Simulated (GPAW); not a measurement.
# Si K ELNES/XANES of CaSi2 (R-3m) from DFT, part 2 of 2

Aim: the near-edge shape at the Si K edge of CaSi2 (R-3m), and what the core hole does to it.

GPAW 26.7.0; X-ray absorption from dipole matrix elements to empty bands, plane-wave PAW LDA.

So far. Step 6 (Spectrum with FCH, Si atom 2): Against the first run the r.m.s. difference is 3 %. The highest intensity below 16 eV goes from 4.3 eV (1.65) to 4.5 eV (1.67). Step 7 (Spectrum with HCH, Si atom 2): The scaled spectrum changes by 13 % r.m.s. A shift of +0.6 eV leaves 8 %. The highest intensity below 16 eV goes from 4.3 eV (1.65) to 5.0 eV (1.48).

### 8. Reference energy of the supercell

The cell and mesh change for the next run, so it gets a reference energy of its own.

scf.py

```python
import numpy as np
from ase import Atoms
from ase.parallel import parprint, paropen
from gpaw import GPAW, PW, FermiDirac, Mixer, MixerDif, setup_paths
from gpaw.test import gen
setup_paths.insert(0, '.')
gen('Si', name='nch1s', xcname='LDA', corehole=(1, 0, 0), write_xml=True)
from gpaw.mpi import world
world.barrier()

atoms = Atoms('Ca2Si4',
    cell=[[-1.91913073, 3.32403194, 0],
     [1.91913073, 3.32403194, 0],
     [0, -2.21602129, -10.55702658]],
    scaled_positions=[[0, 0, 0],
     [0.5, 0.5, 0.5],
     [0.90158023, 0.90158023, 0.70474068],
     [0.40158023, 0.40158023, 0.20474068],
     [0.59841977, 0.59841977, 0.79525932],
     [0.09841978, 0.09841978, 0.29525932]],
    pbc=True)
atoms.calc = calc = GPAW(legacy_gpaw=True, mode=PW(430), xc='LDA', setups={2: 'nch1s'},
    kpts={'size': (6, 6, 6), 'gamma': True}, occupations=FermiDirac(0.1),
    charge=0, mixer=Mixer(0.1, 5, 50), maxiter=150,
    convergence={'density': 0.0001}, txt='scf.txt')
energy = atoms.get_potential_energy() + calc.get_reference_energy()
ef = calc.get_fermi_level()
out = dict(energy=energy, fermi=ef, forces=atoms.get_forces().tolist())
parprint(f'all-electron energy {energy:.4f} eV, Fermi level {ef:.4f} eV')
ev = np.array([[calc.get_eigenvalues(k, s) for k in range(len(calc.get_ibz_k_points()))] for s in range(calc.get_number_of_spins())])
out['homo'], out['lumo'], out['counts'] = ev[ev < ef].max(), ev[ev > ef].min(), sorted(set((ev < ef).sum((0, 2)).tolist()))
out['filled'] = (ev[:, 0] < ef).sum(1).tolist()
import json
with paropen('out.json', 'w') as f:
    json.dump(out, f)
```

Started as:

```
$ OMP_NUM_THREADS=1 mpirun -n 4 gpaw python scf.py
```

It took 17 s on 4 MPI ranks of Arm Neoverse V2, shared host; peak memory 0.22 GiB; 68 s of CPU time.

### 9. Spectrum with XCH, Si atom 2

A smaller cell brings the holes closer; here they are 3.8 Å apart.

Changed against the first core-hole run: supercell atoms from 12 to 6; the field's mesh follows (3×3×3 to 6×6×6).

xas.py

```python
import numpy as np
from ase import Atoms
from ase.parallel import parprint, paropen
from gpaw import GPAW, PW, FermiDirac, Mixer, MixerDif, setup_paths
from gpaw.test import gen
setup_paths.insert(0, '.')
gen('Si', name='fch1s', xcname='LDA', corehole=(1, 0, 1), write_xml=True)
from gpaw.mpi import world
world.barrier()

atoms = Atoms('Ca2Si4',
    cell=[[-1.91913073, 3.32403194, 0],
     [1.91913073, 3.32403194, 0],
     [0, -2.21602129, -10.55702658]],
    scaled_positions=[[0, 0, 0],
     [0.5, 0.5, 0.5],
     [0.90158023, 0.90158023, 0.70474068],
     [0.40158023, 0.40158023, 0.20474068],
     [0.59841977, 0.59841977, 0.79525932],
     [0.09841978, 0.09841978, 0.29525932]],
    pbc=True)
atoms.calc = calc = GPAW(legacy_gpaw=True, mode=PW(430), xc='LDA', setups={2: 'fch1s'},
    kpts={'size': (6, 6, 6), 'gamma': True}, occupations=FermiDirac(0.1),
    charge=-1, mixer=Mixer(0.1, 5, 50), maxiter=150,
    convergence={'density': 0.0001}, txt='scf.txt')
energy = atoms.get_potential_energy() + calc.get_reference_energy()
ef = calc.get_fermi_level()
out = dict(energy=energy, fermi=ef, forces=atoms.get_forces().tolist())
parprint(f'all-electron energy {energy:.4f} eV, Fermi level {ef:.4f} eV')
ev = np.array([[calc.get_eigenvalues(k, s) for k in range(len(calc.get_ibz_k_points()))] for s in range(calc.get_number_of_spins())])
out['homo'], out['lumo'], out['counts'] = ev[ev < ef].max(), ev[ev > ef].min(), sorted(set((ev < ef).sum((0, 2)).tolist()))
out['filled'] = (ev[:, 0] < ef).sum(1).tolist()

from ase.units import Ha
from gpaw.xas import dipole_matrix_elements
nb = int(calc.get_number_of_electrons() / 2) + 83
top, nb = nb, nb + 8 + nb // 12
nscf = calc.fixed_density(kpts={'size': (8, 8, 8), 'gamma': True}, nbands=nb,
    convergence={'bands': top, 'eigenstates': 1e-5}, maxiter=60, txt='nscf.txt')
cell = atoms.cell.array
ops = [cell.T @ U.T @ np.linalg.inv(cell.T) for U in nscf.wfs.kd.symmetry.op_scc]
E = np.arange(-6, 34, 0.1)
fwhm = np.interp(E, [4, 25], [0.9, 3.5])
Y, X, zero, highest = 0, 0, 1e9, 1e9
for spin in range(nscf.get_number_of_spins()):
    wfs = nscf.wfs
    A = dipole_matrix_elements(wfs.setups[2])
    eps = np.zeros((wfs.kd.nibzkpts, nb))
    d = np.zeros((3, A.shape[1], wfs.kd.nibzkpts, nb), complex)
    for kpt in wfs.kpt_u:
        if kpt.s == spin and 2 in kpt.P_ani:
            eps[kpt.k] = kpt.eps_n * Ha
            d[:, :, kpt.k] = (kpt.weight * wfs.nspins / 2) ** 0.5 * np.inner(A, kpt.P_ani[2])
    world.sum(eps)
    world.sum(d)
    T = np.einsum('amkn,bmkn->abkn', d, d.conj()).real
    T = sum(np.einsum('ai,ijkn,bj->abkn', R, T, R) for R in ops) / len(ops)
    empty = eps > ef
    zero, highest = min(zero, eps[empty].min()), min(highest, eps[:, top - 1].min())
    lines = [(eps, T, empty)] if spin == 0 else lines + [(eps, T, empty)]
for eps, T, empty in lines:
    f = np.einsum('aakn->akn', T).reshape(3, -1)
    x = eps.ravel() - zero
    w = np.interp(x, E, fwhm) / 2.35482
    g = np.exp(-0.5 * ((E[:, None] - x) / w) ** 2) / (w * (2 * np.pi) ** 0.5)
    Y = Y + (f * empty.ravel()) @ g.T
    X = X + (f * ~empty.ravel()) @ g.T
out.update(E=E.round(2).tolist(), xas=Y.tolist(), xes=X.tolist(), zero=zero, valid=highest - zero, nk=len(eps), nb=nb)
for i in range(0, len(E), 10):
    parprint(f'{E[i]:7.2f}', *(f'{v:10.3e}' for v in Y[:, i]))
import json
with paropen('out.json', 'w') as f:
    json.dump(out, f)
```

Started as:

```
$ OMP_NUM_THREADS=1 mpirun -n 4 gpaw python xas.py
```

The job ended after 2.8 min (4 MPI ranks; peak memory 0.57 GiB).

These settings depart from the first run's and aren't meant as converged.

The scaled spectrum changes by 8 % r.m.s. The highest intensity below 16 eV goes from 4.3 eV (1.65) to 4.6 eV (1.63).

```
E (eV)  first run  this run
  -2.0       0.00      0.00
  -0.5       0.09      0.09
   1.0       0.86      0.89
   2.5       1.10      1.12
   4.0       1.59      1.43
   5.5       1.44      1.54
   7.0       1.22      1.24
   8.5       0.92      0.99
  10.0       0.97      0.88
  11.5       0.79      0.67
  13.0       0.80      0.84
  14.5       0.89      0.79
  16.0       0.85      0.95
  17.5       0.91      0.90
  19.0       0.77      0.71
  20.5       0.76      0.77
  22.0       0.79      0.83
  23.5       0.77      0.83
  25.0       0.79      0.83
  26.5       0.81      0.78
  28.0       0.71      0.67
```

### 10. Reference energy of the supercell

The cell, mesh and cutoff change for the next run, so it gets a reference energy of its own.

Changes to scf.py since step 8:

```diff
@@ -10,15 +10,21 @@
 
-atoms = Atoms('Ca2Si4',
-    cell=[[-1.91913073, 3.32403194, 0],
-     [1.91913073, 3.32403194, 0],
-     [0, -2.21602129, -10.55702658]],
+atoms = Atoms('Ca4Si8',
+    cell=[[0, -4.43204258, -5.27851329],
+     [3.83826147, 2.21602129, -5.27851329],
+     [3.83826147, -2.21602129, 5.27851329]],
     scaled_positions=[[0, 0, 0],
-     [0.5, 0.5, 0.5],
-     [0.90158023, 0.90158023, 0.70474068],
-     [0.40158023, 0.40158023, 0.20474068],
-     [0.59841977, 0.59841977, 0.79525932],
-     [0.09841978, 0.09841978, 0.29525932]],
+     [0.5, 0.5, 0],
+     [0.5, 0, 0.5],
+     [0, 0.5, 0.5],
+     [0.80316045, 0.80316045, 0.19683955],
+     [0.30316045, 0.30316045, 0.19683955],
+     [0.30316045, 0.80316045, 0.69683955],
+     [0.80316045, 0.30316045, 0.69683955],
+     [0.19683955, 0.19683955, 0.80316045],
+     [0.69683955, 0.69683955, 0.80316045],
+     [0.69683955, 0.19683955, 0.30316045],
+     [0.19683955, 0.69683955, 0.30316045]],
     pbc=True)
-atoms.calc = calc = GPAW(legacy_gpaw=True, mode=PW(430), xc='LDA', setups={2: 'nch1s'},
-    kpts={'size': (6, 6, 6), 'gamma': True}, occupations=FermiDirac(0.1),
+atoms.calc = calc = GPAW(legacy_gpaw=True, mode=PW(200), xc='LDA', setups={4: 'nch1s'},
+    kpts={'size': (3, 3, 3), 'gamma': True}, occupations=FermiDirac(0.1),
     charge=0, mixer=Mixer(0.1, 5, 50), maxiter=150,
```

Started as:

```
$ OMP_NUM_THREADS=1 mpirun -n 4 gpaw python scf.py
```

The job ended after 7.5 s (4 MPI ranks; peak memory 0.19 GiB; 30 s of CPU time).

The run finished; it serves as a test, and its numbers are not taken as the result.

### 11. Spectrum with XCH, Si atom 2

Another set-up is tried: cutoff (eV) to 200.

Changes to xas.py since step 9:

```diff
@@ -10,15 +10,21 @@
 
-atoms = Atoms('Ca2Si4',
-    cell=[[-1.91913073, 3.32403194, 0],
-     [1.91913073, 3.32403194, 0],
-     [0, -2.21602129, -10.55702658]],
+atoms = Atoms('Ca4Si8',
+    cell=[[0, -4.43204258, -5.27851329],
+     [3.83826147, 2.21602129, -5.27851329],
+     [3.83826147, -2.21602129, 5.27851329]],
     scaled_positions=[[0, 0, 0],
-     [0.5, 0.5, 0.5],
-     [0.90158023, 0.90158023, 0.70474068],
-     [0.40158023, 0.40158023, 0.20474068],
-     [0.59841977, 0.59841977, 0.79525932],
-     [0.09841978, 0.09841978, 0.29525932]],
+     [0.5, 0.5, 0],
+     [0.5, 0, 0.5],
+     [0, 0.5, 0.5],
+     [0.80316045, 0.80316045, 0.19683955],
+     [0.30316045, 0.30316045, 0.19683955],
+     [0.30316045, 0.80316045, 0.69683955],
+     [0.80316045, 0.30316045, 0.69683955],
+     [0.19683955, 0.19683955, 0.80316045],
+     [0.69683955, 0.69683955, 0.80316045],
+     [0.69683955, 0.19683955, 0.30316045],
+     [0.19683955, 0.69683955, 0.30316045]],
     pbc=True)
-atoms.calc = calc = GPAW(legacy_gpaw=True, mode=PW(430), xc='LDA', setups={2: 'fch1s'},
-    kpts={'size': (6, 6, 6), 'gamma': True}, occupations=FermiDirac(0.1),
+atoms.calc = calc = GPAW(legacy_gpaw=True, mode=PW(200), xc='LDA', setups={4: 'fch1s'},
+    kpts={'size': (3, 3, 3), 'gamma': True}, occupations=FermiDirac(0.1),
     charge=-1, mixer=Mixer(0.1, 5, 50), maxiter=150,
@@ -35,5 +41,5 @@
 from gpaw.xas import dipole_matrix_elements
-nb = int(calc.get_number_of_electrons() / 2) + 83
+nb = int(calc.get_number_of_electrons() / 2) + 163
 top, nb = nb, nb + 8 + nb // 12
-nscf = calc.fixed_density(kpts={'size': (8, 8, 8), 'gamma': True}, nbands=nb,
+nscf = calc.fixed_density(kpts={'size': (3, 3, 3), 'gamma': True}, nbands=nb,
     convergence={'bands': top, 'eigenstates': 1e-5}, maxiter=60, txt='nscf.txt')
@@ -46,3 +52,3 @@
     wfs = nscf.wfs
-    A = dipole_matrix_elements(wfs.setups[2])
+    A = dipole_matrix_elements(wfs.setups[4])
     eps = np.zeros((wfs.kd.nibzkpts, nb))
@@ -50,5 +56,5 @@
     for kpt in wfs.kpt_u:
-        if kpt.s == spin and 2 in kpt.P_ani:
+        if kpt.s == spin and 4 in kpt.P_ani:
             eps[kpt.k] = kpt.eps_n * Ha
-            d[:, :, kpt.k] = (kpt.weight * wfs.nspins / 2) ** 0.5 * np.inner(A, kpt.P_ani[2])
+            d[:, :, kpt.k] = (kpt.weight * wfs.nspins / 2) ** 0.5 * np.inner(A, kpt.P_ani[4])
     world.sum(eps)
```

Started as:

```
$ OMP_NUM_THREADS=1 mpirun -n 4 gpaw python xas.py
```

Elapsed: 46 s, on 4 MPI ranks; peak memory 0.22 GiB.

The run finished. A setting was moved off its sound value on purpose, so it serves as a test and not as the result.

The fault put into the input: the cutoff is far too low.

This run also has another mesh (3×3×3 against 4×4×4), so the 13 % r.m.s. difference can't be laid on the changed setting alone. The highest intensity below 16 eV goes from 4.3 eV (1.65) to 5.8 eV (1.69).

```
E (eV)  first run  this run
  -2.0       0.00      0.00
  -0.5       0.09      0.10
   1.0       0.86      0.91
   2.5       1.10      1.37
   4.0       1.59      1.14
   5.5       1.44      1.63
   7.0       1.22      1.20
   8.5       0.92      0.90
  10.0       0.97      1.07
  11.5       0.79      0.75
  13.0       0.80      0.70
  14.5       0.89      0.99
  16.0       0.85      0.84
  17.5       0.91      0.82
  19.0       0.77      0.83
  20.5       0.76      0.79
  22.0       0.79      0.74
  23.5       0.77      0.74
  25.0       0.79      0.80
  26.5       0.81      0.85
  28.0       0.71      0.75
```

### 12. What the core hole does

Both curves are counted from their own zero, so only the shift of weight within the empty states shows.

| E (eV) | no hole | XCH |
| --- | --- | --- |
| -2.0 | 0.00 | 0.00 |
| -1.0 | 0.00 | 0.00 |
| 0.0 | 0.18 | 0.46 |
| 1.0 | 0.45 | 0.86 |
| 2.0 | 0.87 | 1.18 |
| 3.0 | 0.80 | 1.09 |
| 4.0 | 0.96 | 1.59 |
| 5.0 | 1.26 | 1.51 |
| 6.0 | 1.37 | 1.39 |
| 7.0 | 1.34 | 1.22 |
| 8.0 | 1.37 | 0.94 |
| 9.0 | 1.12 | 0.95 |
| 10.0 | 1.04 | 0.97 |
| 11.0 | 1.05 | 0.86 |
| 12.0 | 0.98 | 0.75 |
| 13.0 | 0.86 | 0.80 |
| 14.0 | 0.95 | 0.90 |
| 15.0 | 1.04 | 0.86 |
| 16.0 | 0.95 | 0.85 |
| 17.0 | 0.96 | 0.92 |
| 18.0 | 1.04 | 0.87 |
| 19.0 | 0.98 | 0.77 |
| 20.0 | 0.88 | 0.75 |
| 21.0 | 0.87 | 0.78 |
| 22.0 | 0.89 | 0.79 |
| 23.0 | 0.89 | 0.77 |
| 24.0 | 0.88 | 0.77 |
| 25.0 | 0.89 | 0.79 |
| 26.0 | 0.94 | 0.81 |
| 27.0 | 0.98 | 0.78 |
| 28.0 | 0.94 | 0.71 |

With each curve scaled to its own mean, the area from −2 to 6 eV with the hole is 7.4 against 5.2, and the centre of weight from −1 to 20 eV moves by -1.1 eV: the hole pulls the absorber's empty states down.

### 13. What came out

| Quantity | Value |
| --- | --- |
| absorber and edge | Si K, atom 2 of the ground-state input (counted from 1) |
| surroundings | 3 Si at 2.41 Å (pyramidal, site symmetry 3m) |
| highest intensity below 16 eV | 4.3 eV above the zero, height 1.65 |
| photon energy of the zero, with the added terms | 1828.3 eV (raw 1843.1 eV; LDA puts this hole about 8 eV below PBE, itself good to a few eV) |

**Reading.** The Si K edge of atom 2, with 3 Si at 2.41 Å (pyramidal, site symmetry 3m), has its highest intensity of the first 16 eV at 4.3 eV above the zero, near 1833 eV in photon energy (LDA puts this hole about 8 eV below PBE, itself good to a few eV), 1.7 times the mean level of the first 20 eV (Gaussian full width 0.9 eV up to 4 eV, rising linearly to 3.5 eV at 25 eV). With each curve scaled to its own mean, the area from −2 to 6 eV with the hole is 7.4 against 5.2, and the centre of weight from −1 to 20 eV moves by -1.1 eV: the hole pulls the absorber's empty states down. Changing the core hole to FCH alters the shape by 3 % r.m.s., so the result is insensitive to this choice. Changing the core hole from full to half alters the shape by 13 % r.m.s., a modest effect on the whole. A cell with holes 3.8 Å apart changes the curve by 8 % r.m.s. (8 % after the best shift). At the Si K edge of atom 2 polarisation matters most near 5.6 eV, where the curves differ by 1.0 on this scale. The mesh is coarse (0.26 Å⁻¹ between points), so small maxima may be mesh ripples. The structure is a computed Materials Project entry and may be a hypothetical form.

[Logs are printed without paths, hosts, clocks, repeated set-up lines and the standing remarks that a program may print on its own settings, such as how far it seeks lower states.]

[Hosts, paths, dates, database ids (printed as entryN), source tags and the programs' standing remarks are cut or masked in the printed files.]

[Lists of maxima count a maximum above −3 eV only where it reaches 4 % of the highest in the window and stands out from its surroundings by 2 % of it (1.5 % where it reaches 55 %); shoulders and weaker maxima are passed over, and of the rest the first, up to two pre-edge ones and the few strongest are named.]
